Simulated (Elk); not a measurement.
**Polar Kerr effect of HfCo**

Aim: the polar Kerr rotation of HfCo from the optical conductivity tensor.

Program: Elk 11.2.3 (patched build). Level of theory: PBE; all-electron APW+lo, Dirac cores, scalar-relativistic bands with second-variational spin-orbit coupling. Results are calculated unless marked as measured.

This is a report of a sequence of runs, with most program output left out.

### Step 1. Set-up

Symmetry: Pm-3m, No. 221, cubic system. The conventional cell has a = 3.164 Å, b = 3.164 Å, c = 3.164 Å, α = 90.00°, β = 90.00°, γ = 90.00°. Nearest to Hf lie 8 Co at 2.74 Å. Nearest to Co lie 8 Hf at 2.74 Å. Farther neighbours are not listed.

### Step 2. Ground state with spin–orbit coupling

In a ferromagnet the Kerr effect comes from exchange splitting and spin–orbit coupling together. The parallel order is imposed here; no other order was tried.

In this input [001] lies along z, the axis of the moments and of the light.

Moments are seeded by fields in the spheres (the last three columns under atoms), set against the wanted direction and reduced each loop.

The input, elk.in:

```
tasks
  0
  15

xctype
  20

rgkmax
  7.0

nempty
  14

swidth
  0.003

reducebf
  0.5

epsengy
  1e-05

maxscl
  100

lmaxi
  3

spinpol
  .true.

spinorb
  .true.

cmagz
  .true.

sppath
  './'

avec
  5.97909345832 0.00000000000 0.00000000000
  0.00000000000 5.97909345832 0.00000000000
  0.00000000000 0.00000000000 5.97909345832

atoms
  2
  'Hf.in'
  1
  0.5000000000 0.5000000000 0.5000000000   0.000000 0.000000 0.000000
  'Co.in'
  1
  0.0000000000 0.0000000000 0.0000000000   0.000000 0.000000 -0.100000

ngridk
  8 8 8
```

On the command line:

```
$ OMP_NUM_THREADS=2 elk
```

Run time: 7 min. Hardware: 2 threads of Arm Neoverse V1, shared host; peak memory 0.27 GiB; 14 min of CPU time.

This step gave:

* density of states at the Fermi level: 1.034 states/eV/cell
* moment between the spheres: -0.05146 μB
* magnetization: 0.9096 μB
* final state: ferromagnetic
* largest moment: 1.048 μB

After 21 cycles the largest moment stands at 1.05 μB.

Orbital moment <L> in the sphere by atom:

| atom | x (μB) | y (μB) | z (μB) | size |
| --- | --- | --- | --- | --- |
| Hf1 | 0.0000 | 0.0000 | 0.0038 | 0.0038 |
| Co2 | 0.0000 | 0.0000 | 0.0661 | 0.0661 |

### Step 3. States and momentum matrix elements on a finer mesh

Optical spectra need more k points than the density, so the states are solved once on a finer mesh in the saved potential.

Edit elk.in of step 2 so:

```diff
@@ -1,4 +1,4 @@
 tasks
-  0
-  15
+  1
+  120
 
@@ -23,3 +23,3 @@
 maxscl
-  100
+  1
 
@@ -52,5 +52,5 @@
   1
-  0.0000000000 0.0000000000 0.0000000000   0.000000 0.000000 -0.100000
+  0.0000000000 0.0000000000 0.0000000000   0.000000 0.000000 -0.000100
 
 ngridk
-  8 8 8
+  12 12 12
```

On the command line:

```
$ OMP_NUM_THREADS=2 elk
```

The job ended after 1.8 min (2 threads; peak memory 0.3 GiB).

Numbers from this step:

| Item | Value |
| --- | --- |
| magnetization | 0.8902 μB |
| largest moment | 1.029 μB |

### Step 4. Optics with a broadening of 0.20 eV

The broadening stands for the lifetime of the excited states; it lowers and widens the peaks.

Edit elk.in of step 3 so:

```diff
@@ -1,4 +1,4 @@
 tasks
-  1
-  120
+  121
+  122
 
@@ -14,3 +14,3 @@
 swidth
-  0.003
+  0.0075
 
@@ -23,3 +23,3 @@
 maxscl
-  1
+  100
 
@@ -36,2 +36,5 @@
   .true.
+
+intraband
+  .false.
 
@@ -56 +59,10 @@
   12 12 12
+
+wplot
+  240 100 0
+  0.00000 0.30000
+
+optcomp
+  1 1
+  1 2
+  3 3
```

On the command line:

```
$ OMP_NUM_THREADS=2 elk
```

It took 83 s on 2 threads; peak memory 0.05 GiB.

Intraband term left out, so in a metal the low energies lack the Drude part. The polar Kerr angle by photon energy; values in degrees:

| photon energy (eV) | rotation | ellipticity |
| --- | --- | --- |
| 0.0 | 0 | 0 |
| 0.2 | 0.0843 | -0.257 |
| 0.4 | 0.557 | -0.134 |
| 0.6 | 0.578 | 0.332 |
| 0.8 | 0.205 | 0.640 |
| 1.0 | -0.194 | 0.517 |
| 1.2 | -0.330 | 0.308 |
| 1.4 | -0.384 | 0.0606 |
| 1.6 | -0.268 | -0.0927 |
| 1.8 | -0.207 | -0.132 |
| 2.0 | -0.146 | -0.244 |
| 2.2 | 0.0355 | -0.248 |
| 2.4 | 0.0844 | -0.124 |
| 2.6 | 0.0181 | -0.0933 |
| 2.8 | -0.0170 | -0.156 |
| 3.0 | 0.0895 | -0.307 |
| 3.2 | 0.271 | -0.160 |
| 3.4 | 0.244 | -0.111 |
| 3.6 | 0.316 | -0.0416 |
| 3.8 | 0.304 | 0.110 |
| 4.0 | 0.140 | 0.167 |
| 4.2 | 0.122 | 0.0381 |
| 4.4 | 0.195 | 0.0677 |
| 4.6 | 0.234 | 0.195 |
| 4.8 | 0.0368 | 0.302 |
| 5.0 | -0.0942 | 0.163 |
| 5.2 | -0.0710 | 0.0321 |
| 5.4 | 0.0163 | 0.0196 |
| 5.6 | -0.00619 | 0.0249 |
| 5.8 | -0.00465 | -0.0155 |
| 6.0 | 0.0874 | -0.0914 |
| 6.2 | 0.253 | -0.00320 |
| 6.4 | 0.218 | 0.236 |
| 6.6 | -0.0214 | 0.308 |
| 6.8 | -0.231 | 0.122 |
| 7.0 | -0.0569 | -0.174 |
| 7.2 | 0.218 | 0.00256 |
| 7.4 | 0.0666 | 0.213 |
| 7.6 | -0.100 | 0.0639 |
| 7.8 | -0.0200 | -0.0182 |
| 8.0 | 0.0857 | -0.0502 |

Intraband term left out, so in a metal the low energies lack the Drude part. Table of optical conductivity by photon energy:

| photon energy (eV) | Re sigma xx (S/cm) | Im sigma xx (S/cm) | Re sigma xy (S/cm) | Im sigma xy (S/cm) | Re sigma zz (S/cm) | Im sigma zz (S/cm) |
| --- | --- | --- | --- | --- | --- | --- |
| 0.0 | 2818 | 0 | -20.3 | 0 | 2809 | 0 |
| 0.5 | 2911 | -912 | -198 | -104 | 2884 | -758 |
| 1.0 | 3334 | -1088 | 106 | -138 | 3278 | -1163 |
| 1.5 | 4059 | -1938 | 123 | 26.7 | 4045 | -1937 |
| 2.0 | 5067 | -1938 | 39.0 | 116 | 5082 | -1960 |
| 2.5 | 6226 | -1239 | -42.1 | 27.5 | 6219 | -1227 |
| 3.0 | 6142 | -536 | -106 | 83.4 | 6162 | -546 |
| 3.5 | 6545 | -350 | -119 | -44.2 | 6542 | -369 |
| 4.0 | 6494 | 17.8 | 4.39 | -85.8 | 6515 | 11.0 |
| 4.5 | 7189 | 71.5 | -39.7 | -102 | 7152 | 84.6 |
| 5.0 | 7833 | 1328 | 89.2 | -4.69 | 7834 | 1366 |
| 5.5 | 7720 | 2877 | 17.9 | -9.79 | 7770 | 2848 |
| 6.0 | 6456 | 3841 | -36.6 | -33.0 | 6466 | 3826 |
| 6.5 | 5187 | 4363 | 102 | -13.0 | 5170 | 4362 |
| 7.0 | 4073 | 3820 | -41.1 | 1.72 | 4075 | 3821 |
| 7.5 | 4119 | 3245 | 33.2 | 16.8 | 4129 | 3243 |
| 8.0 | 3910 | 3405 | -6.00 | -17.5 | 3914 | 3407 |

### Step 5. Optics with a broadening of 0.49 eV

Edit elk.in of step 4 so:

```diff
@@ -14,3 +14,3 @@
 swidth
-  0.0075
+  0.018
```

On the command line:

```
$ OMP_NUM_THREADS=2 elk
```

It took 83 s on 2 threads; peak memory 0.05 GiB.

Intraband term left out, so in a metal the low energies lack the Drude part. Table of polar Kerr angle by photon energy; values in degrees:

| photon energy (eV) | rotation | ellipticity |
| --- | --- | --- |
| 0.0 | 0 | 0 |
| 0.2 | 0.116 | -0.0709 |
| 0.4 | 0.217 | -0.0230 |
| 0.6 | 0.242 | 0.113 |
| 0.8 | 0.150 | 0.230 |
| 1.0 | 0.00801 | 0.251 |
| 1.2 | -0.103 | 0.190 |
| 1.4 | -0.155 | 0.0951 |
| 1.6 | -0.154 | 0.00579 |
| 1.8 | -0.125 | -0.0609 |
| 2.0 | -0.0793 | -0.108 |
| 2.2 | -0.0243 | -0.125 |
| 2.4 | 0.0138 | -0.118 |
| 2.6 | 0.0309 | -0.114 |
| 2.8 | 0.0519 | -0.127 |
| 3.0 | 0.0971 | -0.137 |
| 3.2 | 0.149 | -0.115 |
| 3.4 | 0.182 | -0.0734 |
| 3.6 | 0.199 | -0.0242 |
| 3.8 | 0.191 | 0.0275 |
| 4.0 | 0.163 | 0.0586 |
| 4.2 | 0.144 | 0.0683 |
| 4.4 | 0.139 | 0.0863 |
| 4.6 | 0.118 | 0.118 |
| 4.8 | 0.0692 | 0.133 |
| 5.0 | 0.0245 | 0.110 |
| 5.2 | 0.0108 | 0.0734 |
| 5.4 | 0.0177 | 0.0485 |
| 5.6 | 0.0275 | 0.0334 |
| 5.8 | 0.0442 | 0.0204 |
| 6.0 | 0.0745 | 0.0214 |
| 6.2 | 0.0997 | 0.0548 |
| 6.4 | 0.0834 | 0.104 |
| 6.6 | 0.0292 | 0.118 |
| 6.8 | -0.00958 | 0.0796 |
| 7.0 | 0.00854 | 0.0362 |
| 7.2 | 0.0424 | 0.0436 |
| 7.4 | 0.0355 | 0.0673 |
| 7.6 | 0.0162 | 0.0581 |
| 7.8 | 0.0236 | 0.0371 |
| 8.0 | 0.0476 | 0.0339 |

### Step 6. The strongest peak

The largest local extreme of the rotation above 1.5 eV, for majority spin along +z:

| broadening (eV) | energy (eV) | rotation (°) | ellipticity (°) | rotation at 1.96 eV (°) |
| --- | --- | --- | --- | --- |
| 0.20 | 3.71 | 0.328 | 0.035 | -0.173 |
| 0.49 | 3.64 | 0.200 | -0.014 | -0.090 |

### Step 7. Outcome

```yaml
net_spin_moment: 0.910 μB a cell
strongest_peak_above_1p5_ev: 0.33° at 3.7 eV
rotation_at_1p96_ev: -0.17°
```

**Reading.** Above 1.5 eV the rotation peaks at 3.71 eV, with 0.33° for majority spin along +z at a broadening of 0.20 eV. The run's majority spin points along +z; the magnetisation points the other way, and the angle changes sign with it. The intraband (Drude) term is left out, which matters in a metal: most under about 1.5 eV, and higher wherever the diagonal response is small. Between 0.3 and 1.5 eV the same spectrum reaches a larger 0.61° at 0.51 eV, where it is less sure. These are independent-particle spectra on a 12×12×12 mesh, not shown converged.

[Logs and program files are shortened in this print: banners, set-up blocks, solver, clock and traceback lines can be left out without a mark of their own.]

[Logs are printed without paths, hosts, clocks, repeated set-up lines and the standing remarks that a program may print on its own settings, such as how far it seeks lower states.]

[Hosts, paths, dates, database ids (printed as entryN), source tags and the programs' standing remarks are cut or masked in the printed files.]

[Where a cell is said to come from a database of computed structures, the database is the Materials Project.]
